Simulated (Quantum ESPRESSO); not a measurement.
# BN (F-43m): phonons by level of theory, part 4 of 4

How much do the vibrations of BN (F-43m) move from one level of theory to another?

Quantum ESPRESSO 7.5; DFT LDA, scalar-relativistic, plane waves, PseudoDojo norm-conserving pseudopotentials.

So far, mean static dielectric tensor (ions relaxed, fixed cell): step 6 (zone-centre analysis) 6.68; step 11 (PBE PseudoDojo norm-conserving, cell volume +3.6 %) 6.89.

## Step 13: The LO-TO splitting (0 0 1)

Level of this step: DFT PBE, scalar-relativistic, plane waves, PseudoDojo norm-conserving pseudopotentials (Quantum ESPRESSO).

Contents of dynmat.in:

```
&input
   fildyn = 'g.dyn'
   asr = 'simple'
   fileig = 'dynmat.eig'
   q(1) = 0.0
   q(2) = 0.0
   q(3) = 1.0
/
```

Launch:

```console
> dynmat.x -in dynmat.in > dynmat.out
```

Log:

```text
[banner, memory and clock lines left out]
Program DYNMAT v.7.5

     Reading Dynamical Matrix from file g.dyn
     ...Force constants read
     ...epsilon and Z* read

     Polarizability (A^3 units)
     multiply by 0.457860 for Clausius-Mossotti correction
         3.361470   -0.000000    0.000000
        -0.000000    3.361470    0.000000
         0.000000   -0.000000    3.361470

     IR activities are in (D/A)^2/amu units

# mode   [cm-1]    [THz]      IR
    1     -0.00   -0.0000    0.0000
    2      0.00    0.0000    0.0000
    3      0.00    0.0000    0.0000
    4   1029.37   30.8598   13.7974
    5   1029.37   30.8598   13.7974
    6   1266.18   37.9592   13.7974
```

Run time: 0.76 s. Hardware: 1 thread of Intel Xeon Platinum 8488C (Sapphire Rapids), shared host.

This step gave:

* highest mode moved by the LO-TO term: 1266 cm⁻¹

Zone-centre frequencies as printed; negative means imaginary. Modes:

```
mode  frequency (cm⁻¹)
   1                 0
   2                 0
   3                 0
   4              1029
   5              1029
   6              1266
```

The field moves one mode, from 1029 to 1266 cm⁻¹; the others stay.

## Step 14: Relaxing the cell and atoms, PBEsol, PseudoDojo NC

The potential files change with the level, under the same file names as before.

This step: DFT PBEsol, scalar-relativistic, plane waves, PseudoDojo norm-conserving pseudopotentials (Quantum ESPRESSO 7.5).

Contents of relax.in:

```
&control
   calculation = 'vc-relax'
   prefix = 'x'
   outdir = './tmp'
   pseudo_dir = './pseudo'
   tprnfor = .true.
   tstress = .true.
   forc_conv_thr = 2.0d-05
   etot_conv_thr = 1.0d-07
   nstep = 40
/
&system
   ibrav = 0
   nat = 2
   ntyp = 2
   ecutwfc = 101
   occupations = 'fixed'
   nbnd = 6
/
&electrons
   conv_thr = 1.0d-11
   mixing_beta = 0.7
   electron_maxstep = 100
/
&ions
/
&cell
   press_conv_thr = 0.2
/
ATOMIC_SPECIES
 B      10.8100  B.upf
 N      14.0070  N.upf
CELL_PARAMETERS angstrom
     0.000000000    1.790664547    1.790664547
     1.790664547    0.000000000    1.790664547
     1.790664547    1.790664547    0.000000000
ATOMIC_POSITIONS crystal
 B      0.000000000   0.000000000   0.000000000
 N      0.750000000   0.750000000   0.750000000
K_POINTS automatic
 10 10 10 0 0 0
```

Launch:

```console
> OMP_NUM_THREADS=1 mpirun -n 4 pw.x -nk 4 -in relax.in > relax.out
```

Log:

```text
[banners, grids, parts of the stress and lines that vanish by symmetry left out]
[banner, memory and clock lines left out]
Program PWSCF v.7.5

[...]
kinetic-energy cutoff     =     101.0000  Ry
     charge density cutoff     =     404.0000  Ry
     scf convergence threshold =      1.0E-11
[...]
energy convergence thresh.=      1.0E-07
     force convergence thresh. =      2.0E-05
     press convergence thresh. =      2.0E-01
     Exchange-correlation= PBESOL
                           (   1   4  10   8   0   0   0)
[...]
24 Sym. Ops. (no inversion) found
[...]
number of k points=    47
[...]
c_bands:  1 eigenvalues not converged
[...]
End of self-consistent calculation
[...]
highest occupied, lowest unoccupied level (ev):    11.5833   15.9584
!    total energy              =     -26.74392605 Ry
[...]
press convergence thresh. =      2.0E-01
     Exchange-correlation= PBESOL
                           (   1   4  10   8   0   0   0)
[...]
24 Sym. Ops. (no inversion) found
[...]
number of k points=    47
[...]
c_bands:  1 eigenvalues not converged
     c_bands:  1 eigenvalues not converged
[...]
c_bands:  1 eigenvalues not converged
     c_bands:  2 eigenvalues not converged
[...]
End of self-consistent calculation
[...]
highest occupied, lowest unoccupied level (ev):    11.2295   15.5788
!    total energy              =     -26.74442515 Ry
[...]
convergence has been achieved in  17 iterations
[...]
atom    1 type  1   force =     0.00000000    0.00000000    0.00000000
     atom    2 type  2   force =     0.00000000    0.00000000    0.00000000
     Total force =     0.000000     Total SCF correction =     0.000000
[...]
total   stress  (Ry/bohr**3)                   (kbar)     P=       -0.01
[...]
XML data file, charge density, pseudopotentials, collected wavefunctions
```

Wall time 12 s (4 MPI ranks).

Step by step:

```
step  energy less that of the first step (eV)  largest force (eV/Å)  pressure (GPa)  volume (Å³)
   1                                   0.0000                0.0000            8.72        11.48
   2                                   0.0002                0.0000           -8.27        12.00
   3                                  -0.0067                0.0000           -0.09        11.74
   4                                  -0.0068                0.0000            0.00        11.74
   5                                  -0.0068                0.0000            0.00        11.74
```

```
conventional cell, symmetrised  before  after  change
                         a (Å)   3.581  3.607  +0.7 %
                         b (Å)   3.581  3.607  +0.7 %
                         c (Å)   3.581  3.607  +0.7 %
              volume (Å³/atom)    5.74   5.87  +2.2 %
```

Final coordinates:

```xyz
2
Lattice="0.0000 1.8037 1.8037 1.8037 0.0000 1.8037 1.8037 1.8037 0.0000" Properties=species:S:1:pos:R:3 pbc="T T T"
B     0.0000    0.0000    0.0000
N     2.7055    2.7055    2.7055
```

Numbers from this step:

- volume per atom: 5.868 Å³
- pressure: -0.001 GPa
- gap on the k-mesh: 4.349 eV

The volume changes by +2.2 % from the cell with which this run began.

## Step 15: Ground state, PBEsol, PseudoDojo NC

Contents of scf.in:

```
&control
   calculation = 'scf'
   prefix = 'x'
   outdir = './tmp'
   pseudo_dir = './pseudo'
   tprnfor = .true.
   tstress = .true.
/
&system
   ibrav = 0
   nat = 2
   ntyp = 2
   ecutwfc = 84.0
   occupations = 'fixed'
   nbnd = 6
/
&electrons
   conv_thr = 1.0d-12
   mixing_beta = 0.7
   electron_maxstep = 100
/
ATOMIC_SPECIES
 B      10.8100  B.upf
 N      14.0070  N.upf
CELL_PARAMETERS angstrom
     0.000000000    1.803689469    1.803689469
     1.803689469    0.000000000    1.803689469
     1.803689469    1.803689469    0.000000000
ATOMIC_POSITIONS crystal
 B      0.000000000   0.000000000   0.000000000
 N      0.750000000   0.750000000   0.750000000
K_POINTS automatic
 10 10 10 0 0 0
```

Launch:

```console
> OMP_NUM_THREADS=1 mpirun -n 4 pw.x -nk 4 -in scf.in > scf.out
```

Log:

```text
[banners, grids, parts of the stress and lines that vanish by symmetry left out]
[banner, memory and clock lines left out]
Program PWSCF v.7.5

[...]
kinetic-energy cutoff     =      84.0000  Ry
     charge density cutoff     =     336.0000  Ry
     scf convergence threshold =      1.0E-12
[...]
Exchange-correlation= PBESOL
                           (   1   4  10   8   0   0   0)
[...]
24 Sym. Ops. (no inversion) found
[...]
number of k points=    47
[...]
c_bands:  1 eigenvalues not converged
[...]
c_bands:  1 eigenvalues not converged
[...]
End of self-consistent calculation
[...]
highest occupied, lowest unoccupied level (ev):    11.2296   15.5788
!    total energy              =     -26.74440457 Ry
[...]
convergence has been achieved in  15 iterations
[...]
atom    1 type  1   force =    -0.00000000   -0.00000000    0.00000000
     atom    2 type  2   force =     0.00000000    0.00000000    0.00000000
     Total force =     0.000000     Total SCF correction =     0.000000
[...]
total   stress  (Ry/bohr**3)                   (kbar)     P=        0.15
[...]
XML data file, charge density, pseudopotentials, collected wavefunctions
```

Wall time 4.1 s (4 MPI ranks).

Read from the output:

| Quantity | Value |
| --- | --- |
| pressure | 0.015 GPa |

## Step 16: Linear response at Γ, PBEsol, PseudoDojo NC

It starts from a fresh copy of the ground state of step 15.

Contents of ph.in:

```
phonons
&inputph
   prefix = 'x'
   outdir = './tmp'
   fildyn = 'g.dyn'
   tr2_ph = 1.0d-18
   epsil = .true.
/
0.000000000000 0.000000000000 0.000000000000
```

Launch:

```console
> OMP_NUM_THREADS=1 mpirun -n 4 ph.x -nk 4 -in ph.in > ph.out
```

Log:

```text
[banners, grids, parts of the stress and lines that vanish by symmetry left out]
[banner, memory and clock lines left out]
Program PHONON v.7.5

[...]
Exchange-correlation= PBESOL
                           (   1   4  10   8   0   0   0)
[...]
kinetic-energy cut-off    =      84.0000  Ry
     charge density cut-off    =     336.0000  Ry
     convergence threshold     =      1.0E-18
[...]
Exchange-correlation= PBESOL
                           (   1   4  10   8   0   0   0)
[...]
q = (   0.0000000   0.0000000   0.0000000 )
     25 Sym.Ops. (with q -> -q+G )
     G cutoff =  197.7565  (   8291 G-vectors)     FFT grid: ( 30, 30, 30)
     number of k points=    47
[...]
Mode symmetry, T_d (-43m)  point group:
[...]
Dielectric constant
[...]
End of electric fields calculation
          Dielectric constant in cartesian axis
          (       4.567466464       0.000000000       0.000000000 )
[...]
Ey  (       -0.00000        1.89744        0.00000 )
      Ez  (       -0.00000       -0.00000        1.89744 )
           atom    2  N     Mean Z*:       -1.89805
      Ex  (       -1.89805       -0.00000        0.00000 )
      Ey  (       -0.00000       -1.89805       -0.00000 )
      Ez  (       -0.00000       -0.00000       -1.89805 )
          Effective charges Sum: Mean:       -0.00061
[...]
Effective charges (d Force / dE) in cartesian axis with asr applied:
           atom    1  B     Mean Z*:        1.89775
[...]
atom    2  N     Mean Z*:       -1.89775
[...]
q = (    0.000000000   0.000000000   0.000000000 )
[...]
freq (    1) =      -0.051833 [THz] =      -1.728962 [cm-1]
     freq (    2) =      -0.051833 [THz] =      -1.728962 [cm-1]
     freq (    3) =      -0.051833 [THz] =      -1.728962 [cm-1]
     freq (    4) =      31.452153 [THz] =    1049.130895 [cm-1]
     freq (    5) =      31.452153 [THz] =    1049.130895 [cm-1]
     freq (    6) =      31.452153 [THz] =    1049.130895 [cm-1]
[...]
Mode symmetry, T_d (-43m)  point group:
     freq (   1-   3) =         -1.7  [cm-1]   --> T_2  G_15 P_4   I+R
     freq (   4-   6) =       1049.1  [cm-1]   --> T_2  G_15 P_4   I+R
```

Elapsed: 29 s, on 4 MPI ranks.

This step gave:

```
miss of the charge sum rule                                       : 6.10e-4 e
largest acoustic frequency at the zone centre before the sum rule : -1.73 cm⁻¹
highest optical zone-centre mode (no LO-TO term)                  : 1049 cm⁻¹
lowest optical zone-centre mode                                   : 1049 cm⁻¹
mean high-frequency dielectric constant                           : 4.567
largest Born charge in size (third of the trace)                  : 1.898 e
```

Born charge (rows field, columns displacement), before the sum rule (e), principal values of the symmetric part by kind of site:

```
atom  atoms with these values    low  middle   high   mean
  B1                        1   1.90    1.90   1.90   1.90
  N2                        1  -1.90   -1.90  -1.90  -1.90
```

In full for N2:

```
-1.90  0.00  0.00
 0.00 -1.90  0.00
 0.00  0.00 -1.90
```

The acoustic modes at Γ come out as far as 1.7 cm⁻¹ from zero, where they should vanish, a small numerical error; the Born charges miss their sum rule by 6.1e-4 e, which is good.

## Step 17: Modes with the sum rule, PBEsol, PseudoDojo NC

Contents of dynmat.in:

```
&input
   fildyn = 'g.dyn'
   asr = 'simple'
   fileig = 'dynmat.eig'
   lperm = .true.
/
```

Launch:

```console
> dynmat.x -in dynmat.in > dynmat.out
```

Log:

```text
[banners, grids, parts of the stress and lines that vanish by symmetry left out]
[banner, memory and clock lines left out]
Program DYNMAT v.7.5

     Reading Dynamical Matrix from file g.dyn
     ...Force constants read
     ...epsilon and Z* read
     A direction for q was not specified:TO-LO splitting will be absent

     Polarizability (A^3 units)
     multiply by 0.456797 for Clausius-Mossotti correction
         3.331696    0.000000    0.000000
         0.000000    3.331696   -0.000000
[...]
IR activities are in (D/A)^2/amu units

# mode   [cm-1]    [THz]      IR
    1     -0.00   -0.0000    0.0000
    2     -0.00   -0.0000    0.0000
    3      0.00    0.0000    0.0000
    4   1049.13   31.4522   13.6183
    5   1049.13   31.4522   13.6183
    6   1049.13   31.4522   13.6183

Electronic dielectric permittivity tensor (relative, adimensional)
[...]
... with zone-center polar mode contributions
[...]
0.000000    6.816013    0.000000
         0.000000   -0.000000    6.816013
```

Run time: 0.78 s. Hardware: 1 thread.

Numbers from this step:

```yaml
mean_static_dielectric_constant: 6.816
```

Unit eigenvectors of the mass-weighted matrix after the sum rule; no LO-TO term. The modes at Γ (shares of kinetic energy by element, %):

```
mode  frequency (cm⁻¹)  symmetry  B %  N %
   1               0.0  acoustic   44   56
   2               0.0  acoustic   44   56
   3               0.0  acoustic   44   56
   4            1049.1        T2   56   44
   5            1049.1        T2   56   44
   6            1049.1        T2   56   44
```

With PBEsol and PseudoDojo NC the highest optical mode lies at 1049 cm⁻¹, -1.8 % from the first level, in a cell 2.2 % larger.

## Step 18: Check by a frozen phonon, PBEsol, PseudoDojo NC

The atoms are moved along one mode, by 0.015 Å at most in any Cartesian component, and the restoring forces give its frequency without the response code: a check of the response kernel of this functional.

Contents of frozen.in:

```
&control
   calculation = 'scf'
   prefix = 'x'
   outdir = './tmp'
   pseudo_dir = './pseudo'
   tprnfor = .true.
/
&system
   ibrav = 0
   nat = 2
   ntyp = 2
   ecutwfc = 84.0
   occupations = 'fixed'
   nbnd = 6
/
&electrons
   conv_thr = 1.0d-11
   mixing_beta = 0.7
   electron_maxstep = 100
/
ATOMIC_SPECIES
 B      10.8100  B.upf
 N      14.0070  N.upf
CELL_PARAMETERS angstrom
     0.000000000    1.803689469    1.803689469
     1.803689469    0.000000000    1.803689469
     1.803689469    1.803689469    0.000000000
ATOMIC_POSITIONS crystal
 B     -0.004158144   0.004158144   0.004158144
 N      0.753209004   0.746790996   0.746790996
K_POINTS automatic
 10 10 10 0 0 0
```

Launch:

```console
> OMP_NUM_THREADS=1 mpirun -n 4 pw.x -nk 4 -in frozen.in > frozen.out
```

Log:

```text
[banners, grids, parts of the stress and lines that vanish by symmetry left out]
[banner, memory and clock lines left out]
Program PWSCF v.7.5

[...]
kinetic-energy cutoff     =      84.0000  Ry
     charge density cutoff     =     336.0000  Ry
     scf convergence threshold =      1.0E-11
[...]
Exchange-correlation= PBESOL
                           (   1   4  10   8   0   0   0)
[...]
4 Sym. Ops. (no inversion) found
[...]
number of k points=   171
[...]
c_bands:  1 eigenvalues not converged
[...]
End of self-consistent calculation
[...]
highest occupied, lowest unoccupied level (ev):    11.4608   15.5696
!    total energy              =     -26.74376406 Ry
[...]
convergence has been achieved in  12 iterations
[...]
atom    1 type  1   force =    -0.02548774   -0.00000000    0.00000000
     atom    2 type  2   force =     0.02548774    0.00000000   -0.00000000
     Total force =     0.036045     Total SCF correction =     0.000000

     XML data file, charge density, pseudopotentials, collected wavefunctions
```

It took 8 s on 4 MPI ranks.

This step gave:

```yaml
gap_on_the_k_mesh: 4.109 eV
frequency_from_the_forces: 1048 cm⁻¹
frequency_from_linear_response: 1049 cm⁻¹
```

The forces give 1048.3 cm⁻¹ against 1049.1 cm⁻¹ from linear response after the sum rule.

## Step 19: Modes along a direction of q (0 0 1)

Contents of dynmat.in:

```
&input
   fildyn = 'g.dyn'
   asr = 'simple'
   fileig = 'dynmat.eig'
   q(1) = 0.0
   q(2) = 0.0
   q(3) = 1.0
/
```

Launch:

```console
> dynmat.x -in dynmat.in > dynmat.out
```

Log:

```text
[banner, memory and clock lines left out]
Program DYNMAT v.7.5

     Reading Dynamical Matrix from file g.dyn
     ...Force constants read
     ...epsilon and Z* read

     Polarizability (A^3 units)
     multiply by 0.456797 for Clausius-Mossotti correction
         3.331696    0.000000    0.000000
         0.000000    3.331696   -0.000000
         0.000000   -0.000000    3.331696

     IR activities are in (D/A)^2/amu units

# mode   [cm-1]    [THz]      IR
    1      0.00    0.0000    0.0000
    2      0.00    0.0000    0.0000
    3      0.00    0.0000    0.0000
    4   1049.13   31.4522   13.6183
    5   1049.13   31.4522   13.6183
    6   1281.62   38.4219   13.6183
```

Elapsed: 0.76 s, on 1 thread.

Read from the output:

| Property | Result |
| --- | --- |
| highest mode moved by the LO-TO term | 1282 cm⁻¹ |

Zone-centre frequencies as printed; negative means imaginary. Modes:

```
mode  frequency (cm⁻¹)
   1                 0
   2                 0
   3                 0
   4              1049
   5              1049
   6              1282
```

The field moves one mode, from 1049 to 1282 cm⁻¹; the others stay.

## Step 20: All levels side by side

Simple sum rule. Levels:

```
functional                  potentials  ecutwfc (Ry)    k mesh  volume (Å³/atom)  pressure (GPa)  gap (eV)  optical mode 1 (cm⁻¹)  optical mode 2 (cm⁻¹)  optical mode 3 (cm⁻¹)  mean ε∞  CPU time (s)
       LDA  PseudoDojo norm-conserving            84  10x10x10             5.742            0.03     4.457                   1069                   1069                   1069    4.508         118.7
       PBE  PseudoDojo norm-conserving            84  10x10x10             5.946            0.04     4.525                   1029                   1029                   1029    4.552          86.1
    PBEsol  PseudoDojo norm-conserving            84  10x10x10             5.868            0.01     4.349                   1049                   1049                   1049    4.567           131
```

## Step 21: Outcome

| Quantity | Value |
| --- | --- |
| space group after relaxation | F-43m |
| volume per atom | 5.74 Å³ |
| gap on the k-mesh | 4.46 eV |
| highest optical zone-centre mode (no LO-TO term) | 1069 cm⁻¹ |
| highest mode moved by the LO-TO term | 1301 cm⁻¹ |
| mean high-frequency dielectric constant | 4.51 |
| largest Born charge in size (third of the trace) | 1.88 e |
| mean static dielectric constant | 6.68 |
| imaginary optical modes at the zone centre, first level (no q mesh in this session) | none |
| highest listed optical mode, LDA with PseudoDojo NC | 1069 cm⁻¹ |
| highest listed optical mode, PBE with PseudoDojo NC | 1029 cm⁻¹ |
| highest listed optical mode, PBEsol with PseudoDojo NC | 1049 cm⁻¹ |

**Reading.** Counted from their means, the levels span 3.5 % in volume and 3.7 % in the highest listed mode. Levels with a larger cell give a softer mode. At the LDA level the optical modes of BN (F-43m) at the zone centre (no LO-TO term) lie at 1069 cm⁻¹. Along the directions run, the highest mode that the macroscopic field moves lies at 1301 cm⁻¹. Lattice motion raises the mean dielectric constant from 4.508 to 6.678. The Lyddane-Sachs-Teller relation holds: (ωLO/ωTO)² is 1.48 and ε₀/ε∞ is 1.48. These are harmonic frequencies at zero temperature: anharmonic shifts and linewidths and thermal expansion are left out. The structure comes from a database and need not be the phase that is stable at ambient conditions.

Computed beside measured:

| quantity | measured | PBE PseudoDojo norm-conserving, Quantum ESPRESSO | PBEsol PseudoDojo norm-conserving, Quantum ESPRESSO |
| --- | --- | --- | --- |
| Raman mode, TO mode at zone centre (cm⁻¹) | 1053.93 | 1029 (-2.3 %) | 1049 (-0.5 %) |

Measured values from arxiv:cond-mat/0702656 (2007).

**Verdict.** For the Raman mode, of the levels listed nearest comes PBEsol PseudoDojo norm-conserving, Quantum ESPRESSO (-0.5 %, good agreement) and farthest PBE PseudoDojo norm-conserving, Quantum ESPRESSO (-2.3 %, good agreement). The grades are ours: good and fair within 3 and 7 % for the Raman mode. Zero-point motion and thermal expansion (measured at up to 300 K) are not in the computed Raman mode.

[Host names and launcher messages were left out of these logs when they were recorded.]

[Logs are printed without paths, hosts, clocks, repeated set-up lines and the standing remarks that a program may print on its own settings, such as how far it seeks lower states.]

[Hosts, paths, dates, database ids (printed as entryN), source tags and the programs' standing remarks are cut or masked in the printed files.]
